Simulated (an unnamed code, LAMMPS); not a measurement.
**What do other settings change for glassy 74TiO2-26ZrO2 (mol %) (105 atoms)?**

Density of this cell: 3.85 g/cm³. The cell holds 105 atoms: 26 Ti, 9 Zr and 70 O. Its edges and angles: a = 11.114 Å, b = 11.114 Å, c = 11.114 Å, α = 90.0°, β = 90.0°, γ = 90.0°. 105 atoms (26 Ti, 9 Zr, 70 O) placed at random at 3.98 g/cm³, melted at 4000 K for 10 ps at fixed volume with the Morse and Coulomb pair potential with partial charges (Pedone, Malavasi, Menziani, Cormack and Segre, J. Phys. Chem. B 110, 11780 (2006)). Quenched from 4000 K to 300 K at 50 K/ps and fixed volume, held 10 ps at zero pressure, then minimised at fixed cell.

Geometry: as built.

Reference run: Kohn-Sham DFT, PBE, PAW (set soft_2), plane waves (unnamed code), cutoff 420 eV, Γ point, fermi-dirac smearing of 0.05 eV.

| Item | Value |
| --- | --- |
| r.m.s. force component | 0.544 eV/Å |
| pressure | 1.853 GPa |
| gap (highest filled to lowest empty level) | 2.425 eV |
| SCF cycles | 12 |
| time | 21 s on 4 threads of Intel Xeon Platinum 8488C (Sapphire Rapids), shared host |

**Question.** The same geometry is run again with each of these changes. How far do the results move, and how long does each run take?
- functional HSE06
- functional r2SCAN (500 eV)
- functional LDA
- functional PBE0
- functional PBEsol
- basis.precision = "f64", basis.xc_grid = 4, scf.eigensolver.kind = "davidson" and scf.lower_state_search = "off"

Each row is set against the plane-wave reference (Kohn-Sham DFT, PBE, PAW (set soft_2), plane waves; r.m.s. force component 0.544 eV/Å). Energies are set beside the reference only for runs with its functional, potentials and electron count. Times are for 4 threads of Intel Xeon Platinum 8488C (Sapphire Rapids), shared host. The reference's time includes grids, which some other runs skip.

| run | Δ force, r.m.s. (meV/Å) | share of r.m.s. force (%) | Δ energy (meV/atom) | Δ pressure (GPa) | Δ gap (eV) | cycles | time | host memory (GiB) |
| --- | --- | --- | --- | --- | --- | --- | --- | --- |
| reference | - | - | - | - | - | 12 | 21 s | 2.3 |
| functional HSE06 | 142 | 26.0 | - | -5.80 | 1.52 | 28 | 7.4 min | 5.7 |
| functional r2SCAN (500 eV) | 48.6 | 8.94 | - | -3.75 | 0.322 | 13 | 51 s | 4.8 |
| functional LDA | 140 | 25.8 | - | -9.71 | -0.0552 | 13 | 20 s | 2.2 |
| functional PBE0 | 143 | 26.2 | - | -5.87 | 2.28 | 25 | 7.2 min | 5.7 |
| functional PBEsol | 68.2 | 12.5 | - | -5.08 | -0.0095 | 13 | 21 s | 2.3 |
| basis.precision = "f64", basis.xc_grid = 4, scf.eigensolver.kind = "davidson" and scf.lower_state_search = "off" | 0.014 | 0.0025 | -0.0075 | 0 | 1.0e-4 | 12 | 46 s | 3.5 |

Among the changes of functional, dispersion, potentials or spin set against this reference, functional PBE0 moves the forces most, by 143 meV/Å r.m.s. (26 %). The setting basis.precision = "f64", basis.xc_grid = 4, scf.eigensolver.kind = "davidson" and scf.lower_state_search = "off" changes forces by 0.014 meV/Å r.m.s. The gap changes by +1.52 eV with HSE06. 

[Hosts, paths, dates, database ids (printed as entryN), source tags and the programs' standing remarks are cut or masked in the printed files.]
